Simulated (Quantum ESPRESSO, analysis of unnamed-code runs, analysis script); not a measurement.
# Calculated records

### Hf_Al in AlN (P6_3mc): levels and formation energies (Quantum ESPRESSO)

The cell holds 72 atoms: 35 Al, 36 N and 1 Hf. Cell: a = 9.345 Å, b = 9.345 Å, c = 9.978 Å, α = 90.0°, β = 90.0°, γ = 120.0°. It derives from AlN (space group P6_3mc). Nearest the centre at fractional (0.444, 0.556, 0.500): Hf34 at 0.13 Å, N40 at 2.01 Å, N11 at 2.03 Å, N35 at 2.09 Å, N43 at 2.09 Å, N36 at 3.03 Å, Al58 at 3.09 Å, Al66 at 3.09 Å.

| Quantity | Value |
| --- | --- |
| method | Quantum ESPRESSO plane-wave DFT, PBEsol, GBRV 1.5 PBEsol potentials; relaxation of all atoms of a defect supercell (and 2 further levels or steps) |
| program | Quantum ESPRESSO 7.5 and analysis script |
| settings of one run | k points one point (1/4, 1/4, 1/4), cutoff 544.228 eV, 153 bands, valence N: 5.0, Hf: 12.0, Al: 3.0 e, potential kinds N: us, Hf: us, Al: us, pp set GBRV 1.5 PBEsol, ecut scale 0.9, cell from relaxed with Quantum ESPRESSO at this level in an earlier run |
| cost | 2 runs, 6.4 min in all on 4 MPI ranks of Arm Neoverse V2, shared host (the runs of this entry) |
| notes | The program’s warnings: negative rho and the system is metallic, specify occupations. Limits: one k-point off the zone centre stands for the whole zone; PBEsol makes the gap too small and tends to spread out bound carriers; spin–orbit coupling, which can matter with heavy atoms, is left out. |
| gap of the host | 4.08 eV |
| formation energy at charge plus 1, Fermi level at the valence top, the exchanged atoms from their elements | -1.39 eV |
| formation energy at charge 0, Fermi level at the valence top, the exchanged atoms from their elements | 2.60 eV |

With Quantum ESPRESSO, Hf_Al has (+1/0) at 4.00 eV from the valence top, in doubt (see the remarks), in a gap of 4.08 eV (charges 0 to +1 were run). The largest correction, 0.490 eV at charge +1, is 0.261 eV from the point charge and 0.229 eV from the shift.

[Hosts, paths, dates, database ids (printed as entryN), source tags and the programs' standing remarks are cut or masked in the printed files.]
